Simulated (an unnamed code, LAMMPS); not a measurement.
# Glassy 71SiO2-7B2O3-11Na2O-11K2O (mol %) (88 atoms) under strain

How stiff is glassy 71SiO2-7B2O3-11Na2O-11K2O (mol %) (88 atoms), and how do its levels respond to strain?

Main program and level: unnamed code; Kohn-Sham DFT, PBE, PAW (set soft_2), plane waves.

## (1) Set-up

The cell holds 88 atoms: 20 Si, 4 B, 6 Na, 6 K and 52 O. Its edges and angles: a = 10.884 Å, b = 10.884 Å, c = 10.884 Å, α = 90.0°, β = 90.0°, γ = 90.0°. 88 atoms (20 Si, 4 B, 6 Na, 6 K, 52 O) placed at random at 2.33 g/cm³, melted at 3000 K for 20 ps at fixed volume with the Buckingham and Coulomb pair potential of Guillot and Sator (Geochim. Cosmochim. Acta 71, 1249 (2007)) with the boron terms of Wang et al. (J. Non-Cryst. Solids 498, 294 (2018)). Quenched from 3000 K to 300 K at 20 K/ps and fixed volume, held 10 ps at zero pressure.

What the set-up can't give: The quench rate of 20 K/ps is many orders above laboratory rates, so the cell is likely richer in defects and strain than a real sample. The starting topology of bonds comes from the classical model, and needn't be the one that DFT or experiment would give. Only the Γ point is sampled.

## (2) Single point at the start

The forces at the start show how far the geometry lies from a minimum of this functional.

Input file input.yaml:

```yaml
crystal:
  lattice:
    - [10.88375, 0.0, 0.0]
    - [0.0, 10.88375, 0.0]
    - [0.0, 0.0, 10.88375]
  atoms:
    - { symbol: Si, position: [0.49654, 0.93307, 0.00984] }
    - { symbol: Si, position: [0.14269, 0.10291, 0.17512] }
    - { symbol: Si, position: [0.11539, 0.88183, 0.49634] }
    - { symbol: Si, position: [0.24331, 0.48281, 0.16122] }
    - { symbol: Si, position: [0.76336, 0.74942, 0.21824] }
    - { symbol: Si, position: [0.65092, 0.72754, 0.96089] }
    - { symbol: Si, position: [0.89836, 0.00307, 0.27265] }
    - { symbol: Si, position: [0.48567, 0.49723, 0.00061] }
    - { symbol: Si, position: [0.48579, 0.82283, 0.27918] }
    - { symbol: Si, position: [0.75108, 0.07746, 0.00838] }
    - { symbol: Si, position: [0.2335, 0.69301, 0.33273] }
    - { symbol: Si, position: [0.84411, 0.45914, 0.19758] }
    - { symbol: Si, position: [0.79067, 0.5305, 0.55865] }
    - { symbol: Si, position: [0.12289, 0.1812, 0.52334] }
    - { symbol: Si, position: [0.80674, 0.52694, 0.82294] }
    - { symbol: Si, position: [0.05119, 0.33952, 0.02522] }
    - { symbol: Si, position: [0.07739, 0.15662, 0.80534] }
    - { symbol: Si, position: [0.76626, 0.04994, 0.52827] }
    - { symbol: Si, position: [0.83982, 0.8175, 0.59187] }
    - { symbol: Si, position: [0.30058, 0.26413, 0.33902] }
    - { symbol: B, position: [0.69969, 0.35087, 0.01789] }
    - { symbol: B, position: [0.87793, 0.99746, 0.77833] }
    - { symbol: B, position: [0.27892, 0.08607, 0.97066] }
    - { symbol: B, position: [0.94292, 0.36279, 0.42938] }
    - { symbol: Na, position: [0.65572, 0.28908, 0.3613] }
    - { symbol: Na, position: [0.78037, 0.26093, 0.75909] }
    - { symbol: Na, position: [0.42576, 0.10413, 0.48902] }
    - { symbol: Na, position: [0.0643, 0.62295, 0.60309] }
    - { symbol: Na, position: [0.52997, 0.50539, 0.29779] }
    - { symbol: Na, position: [0.5066, 0.19269, 0.14634] }
    - { symbol: K, position: [0.44523, 0.54465, 0.59084] }
    - { symbol: K, position: [0.44111, 0.25379, 0.74821] }
    - { symbol: K, position: [0.26922, 0.76468, 0.86886] }
    - { symbol: K, position: [0.19839, 0.5058, 0.72077] }
    - { symbol: K, position: [0.4892, 0.91359, 0.65752] }
    - { symbol: K, position: [0.0256, 0.77942, 0.97352] }
    - { symbol: O, position: [0.19285, 0.62552, 0.20337] }
    - { symbol: O, position: [0.21324, 0.58673, 0.4409] }
    - { symbol: O, position: [0.43056, 0.51051, 0.86364] }
    - { symbol: O, position: [0.23276, 0.38423, 0.27156] }
    - { symbol: O, position: [0.04056, 0.03392, 0.2599] }
    - { symbol: O, position: [0.86155, 0.85015, 0.2786] }
    - { symbol: O, position: [0.91367, 0.45294, 0.52031] }
    - { symbol: O, position: [0.67936, 0.50324, 0.46592] }
    - { symbol: O, position: [0.82502, 0.04526, 0.13875] }
    - { symbol: O, position: [0.74327, 0.2262, 0.0006] }
    - { symbol: O, position: [0.72375, 0.38416, 0.14641] }
    - { symbol: O, position: [0.97154, 0.8487, 0.52677] }
    - { symbol: O, position: [0.86063, 0.87584, 0.73318] }
    - { symbol: O, position: [0.61136, 0.02462, 0.03303] }
    - { symbol: O, position: [0.44288, 0.29594, 0.33584] }
    - { symbol: O, position: [0.38181, 0.72495, 0.32043] }
    - { symbol: O, position: [0.62463, 0.75902, 0.27514] }
    - { symbol: O, position: [0.7341, 0.90255, 0.53276] }
    - { symbol: O, position: [0.95026, 0.42838, 0.09174] }
    - { symbol: O, position: [0.64958, 0.13766, 0.54255] }
    - { symbol: O, position: [0.73642, 0.65364, 0.86098] }
    - { symbol: O, position: [0.37758, 0.99486, 0.94409] }
    - { symbol: O, position: [0.15729, 0.81771, 0.36731] }
    - { symbol: O, position: [0.9484, 0.5543, 0.79877] }
    - { symbol: O, position: [0.83498, 0.06169, 0.39545] }
    - { symbol: O, position: [0.80424, 0.60383, 0.22091] }
    - { symbol: O, position: [0.38512, 0.49217, 0.11772] }
    - { symbol: O, position: [0.18233, 0.03302, 0.04874] }
    - { symbol: O, position: [0.45913, 0.86729, 0.13855] }
    - { symbol: O, position: [0.77358, 0.42873, 0.9372] }
    - { symbol: O, position: [0.85147, 0.07488, 0.64932] }
    - { symbol: O, position: [0.07396, 0.22634, 0.12671] }
    - { symbol: O, position: [0.09357, 0.21132, 0.66754] }
    - { symbol: O, position: [0.3275, 0.19028, 0.03893] }
    - { symbol: O, position: [0.02168, 0.26401, 0.89746] }
    - { symbol: O, position: [0.0271, 0.26602, 0.44907] }
    - { symbol: O, position: [0.79025, 0.02799, 0.87983] }
    - { symbol: O, position: [0.47526, 0.94052, 0.36384] }
    - { symbol: O, position: [0.56066, 0.62212, 0.02595] }
    - { symbol: O, position: [0.557, 0.8324, 0.91882] }
    - { symbol: O, position: [0.11698, 0.03373, 0.50191] }
    - { symbol: O, position: [0.1722, 0.4338, 0.03671] }
    - { symbol: O, position: [0.8923, 0.38716, 0.31622] }
    - { symbol: O, position: [0.57036, 0.37323, 0.9973] }
    - { symbol: O, position: [0.20581, 0.81827, 0.59092] }
    - { symbol: O, position: [0.25924, 0.2391, 0.48491] }
    - { symbol: O, position: [0.7409, 0.48308, 0.69698] }
    - { symbol: O, position: [0.99638, 0.02759, 0.81659] }
    - { symbol: O, position: [0.81844, 0.67403, 0.5694] }
    - { symbol: O, position: [0.21961, 0.12904, 0.85802] }
    - { symbol: O, position: [0.2452, 0.14165, 0.26637] }
    - { symbol: O, position: [0.73952, 0.78574, 0.07272] }
kpoints:
  mp_grid: { grid: [1, 1, 1] }
hamiltonian:
  xc: pbe
scf:
  occupations: { method: fermi_dirac, width: 0.025 }
output:
  forces: true
```

Command:

```bash
$ dft run input.yaml --threads 4 --pin off --max-ram 8192MiB --backend cpu --events-out ev --progress --plain --runs-dir out
```

Numbers of over 12 decimals in the logs are rounded to 6 here.

Output:

```text
Engine: dft, x86_64-unknown-linux-gnu
Pseudopotentials: kind: paw
Pseudopotential: Si, paw, valence charge 4, recommended cutoff 420 eV (normal), Si.paw
Pseudopotential: B, paw, valence charge 3, recommended cutoff 420 eV (normal), B.paw
Pseudopotential: Na, paw, valence charge 9, recommended cutoff 420 eV (normal), Na.paw
Pseudopotential: K, paw, valence charge 9, recommended cutoff 420 eV (normal), K.paw
Pseudopotential: O, paw, valence charge 6, recommended cutoff 420 eV (normal), O.paw
[... 5 lines on functional and potentials left out ...]
Crystal: 88 atoms, lattice volume = 1289.246 Å³
Basis set: ecut = 420 eV, 25269 PW (Γ), exchange–correlation on 150×150×150 points (8 copies of the dense FFT grid, shifted against one another)
Bands: 344, of which v1, the nominal top of the filled ones, is band 256 counted from 1 (255 counted from 0)
Symmetry: 1 space group operations
Space group: P1 (ITA 1), of the structure as read, at distance tolerance 1.1e-4 Å
k-points: 1
[... 11 lines on functional and potentials left out ...]
Initial density: superposition of atomic densities (neutral atoms: chi_scale 0, normalization atom), corrected by the library's trained network
Initial wavefunctions: pseudopotential atomic-orbital guess
Functional: x = pbe(κ = 0.804, μ = 0.219515), c = pbe(β = 0.066725)
SCF iter   1: F=—  HF=-61071.109836 eV  |F-HF|=—  |Δ(HF+E_count)|=         —  Δρ=5.50e-3  dr2=7.58e-1  ethr=1.77e-3  ⟨swp⟩=6.0  Hψ=1593  notcnv=0  defer=77
preconditioner: auto → Resta (q_TF=auto, 2.339 Å⁻¹)  ε∞=3.0  [insulator: Δε(μ)=1.405 eV  Ē_g=16.255 eV  σ=0.025 eV  W_gap=1.00  n_scr=256 (ndim 8)  ℏωp=22.8 eV  f_vac=0.170  D(μ)=0.00/eV (n_scr^D=0)  ε∞_Penn≈3.0]
SCF iter   2: F=—  HF=-61070.948074 eV  |F-HF|=—  |Δ(HF+E_count)|=   1.62e-1  Δρ=3.58e-3  dr2=1.38e-1  ethr=1.48e-4  ⟨swp⟩=3.0  Hψ=573  notcnv=0  defer=83
SCF iter   3: F=—  HF=-61070.922377 eV  |F-HF|=—  |Δ(HF+E_count)|=   2.57e-2  Δρ=1.13e-3  dr2=5.15e-2  ethr=2.70e-5  ⟨swp⟩=3.0  Hψ=520  notcnv=0  defer=36
automatic band count: iteration 3 solves 297 bands in place of 344: the levels show a gap, and the empty bands left out lie too high to hold charge; the band table lists the bands solved (type scf.n_extra_bands for more)
SCF iter   4: F=—  HF=-61070.912615 eV  |F-HF|=—  |Δ(HF+E_count)|=   9.76e-3  Δρ=7.68e-4  dr2=1.04e-2  ethr=1.01e-5  ⟨swp⟩=2.0  Hψ=493  notcnv=0  defer=36
SCF iter   5: F=—  HF=-61070.911075 eV  |F-HF|=—  |Δ(HF+E_count)|=   1.54e-3  Δρ=3.93e-4  dr2=2.21e-3  ethr=2.04e-6  ⟨swp⟩=2.0  Hψ=529  notcnv=0  defer=36
SCF iter   6: F=—  HF=-61070.911129 eV  |F-HF|=—  |Δ(HF+E_count)|=   5.40e-5  Δρ=1.66e-4  dr2=7.77e-4  ethr=4.31e-7  ⟨swp⟩=3.0  Hψ=449  notcnv=0  defer=36
SCF iter   7: F=—  HF=-61070.911081 eV  |F-HF|=—  |Δ(HF+E_count)|=   4.82e-5  Δρ=5.37e-5  dr2=5.32e-5  ethr=1.52e-7  ⟨swp⟩=2.0  Hψ=440  notcnv=0  defer=36
SCF iter   8: F=—  HF=-61070.908564 eV  |F-HF|=—  |Δ(HF+E_count)|=   2.52e-3  Δρ=1.91e-5  dr2=6.76e-6  ethr=1.04e-8  ⟨swp⟩=2.0  Hψ=514  notcnv=0  defer=36
SCF iter   9: F=—  HF=-61070.908567 eV  |F-HF|=—  |Δ(HF+E_count)|=   3.92e-6  Δρ=8.78e-6  dr2=1.26e-6  ethr=1.32e-9  ⟨swp⟩=2.0  Hψ=441  notcnv=0  defer=36
SCF iter  10: F=—  HF=-61070.908568 eV  |F-HF|=—  |Δ(HF+E_count)|=   6.51e-7  Δρ=4.36e-6  dr2=3.66e-7  ethr=2.46e-10  ⟨swp⟩=2.0  Hψ=451  notcnv=0  defer=36
SCF iter  11: F=-61070.908568 eV  HF=-61070.908568 eV  |F-HF|=1.33e-8  |Δ(HF+E_count)|=   6.71e-8  Δρ=1.22e-6  dr2=2.62e-8  ethr=1.95e-11  ⟨swp⟩=3.0  Hψ=1032  notcnv=0
SCF 1 converged in 11 iterations: F = -61070.908568 eV  dr2 = 2.62e-8
  greatest PAW one-centre occupation: 0.999 electrons in one spin orbital (limit 2), on the Na atom at site 29 (counted from 0), in its partial waves of l = 0
SCF converged after 11 iterations
Free energy (F): -61070.908568 eV
Harris-Foulkes:  -61070.908568 eV  (|F-HF|=1.33e-8)
Internal energy: -61070.906498 eV  (E = F + TS)
E sigma→0 (E₀):  -61070.907533 eV
Entropy (-TS):   -0.002070 eV (-0.024 meV/atom)
Fermi energy:    5.776480 eV
--- Per-component energies (eV) ---
  E_band       = -3643.815659
  E_kinetic    = 12577.255415
  E_local      = -40416.468697  (includes V_loc(G=0)·N_el)
  E_nonlocal   = 3782.993415
  E_hartree    = 15052.020643
  E_xc         = -6144.025043
  E_vxc        = -7314.037816  (∫ρ·V_xc dr)
  E_paw        = -25101.265020  (= ΣΔE_a)
  E_vpaw       = -2377.735448  (= ΣTr[D̂ρ^β])
  E_aug_tail   = 0.132255  (compensation charges beyond the density's cutoff)
  E_ewald      = -20821.549466
  E_smearing   = -0.002070  (= −TS)
  E_closure    = 0.000000  (closes the sum)
  Σ components = -61070.908568   (vs F -61070.908568, Δ=0.00e0)
--- Forces (eV/Å), atoms counted from 1 ---
  atom   1  Si    -0.94167165     1.47373283     1.83039484
  atom   2  Si    -0.83612732     1.11793914    -3.86342485
  atom   3  Si     0.37641609    -0.54615096     0.93437899
  atom   4  Si    -0.56628787    -0.04229094    -0.19035055
  atom   5  Si    -0.87796362     0.84960383    -0.04364110
  atom   6  Si     1.31802684    -3.20253154     1.84060647
  atom   7  Si    -2.95072550    -1.03280498    -2.01892389
  atom   8  Si    -0.92796442    -0.89462692    -1.63953525
  atom   9  Si     0.48197924     2.48006252     0.83984506
  atom  10  Si    -0.39775763     1.22025263     2.70381373
  atom  11  Si     0.04597855    -1.92329606     3.33422175
  atom  12  Si    -0.02287936    -0.62019589    -2.63652233
  atom  13  Si    -3.03877589    -1.75953601    -0.89977185
  atom  14  Si    -0.90076755    -0.97271576     0.35740804
[...]
atom  87  O      2.81875314     1.05330716     3.51840230
  atom  88  O      0.37839952    -0.34342585    -1.25755246
  max |Σ_I F_I| component: 5.45e-5 eV/Å
```

The job ended after 6.6 s (4 threads of Intel Xeon Platinum 8488C (Sapphire Rapids), shared host; peak memory 1.6 GiB).

The column dr2 measures how far the density is from self-consistency, as an energy; F and HF (Harris–Foulkes) agree once it is small.

The r.m.s. force at the start is 1.3 eV/Å.

[end of part 1 of 5]

[Logs are printed without paths, hosts, clocks, repeated set-up lines and the standing remarks that a program may print on its own settings, such as how far it seeks lower states.]

[Hosts, paths, dates, database ids (printed as entryN), source tags and the programs' standing remarks are cut or masked in the printed files.]
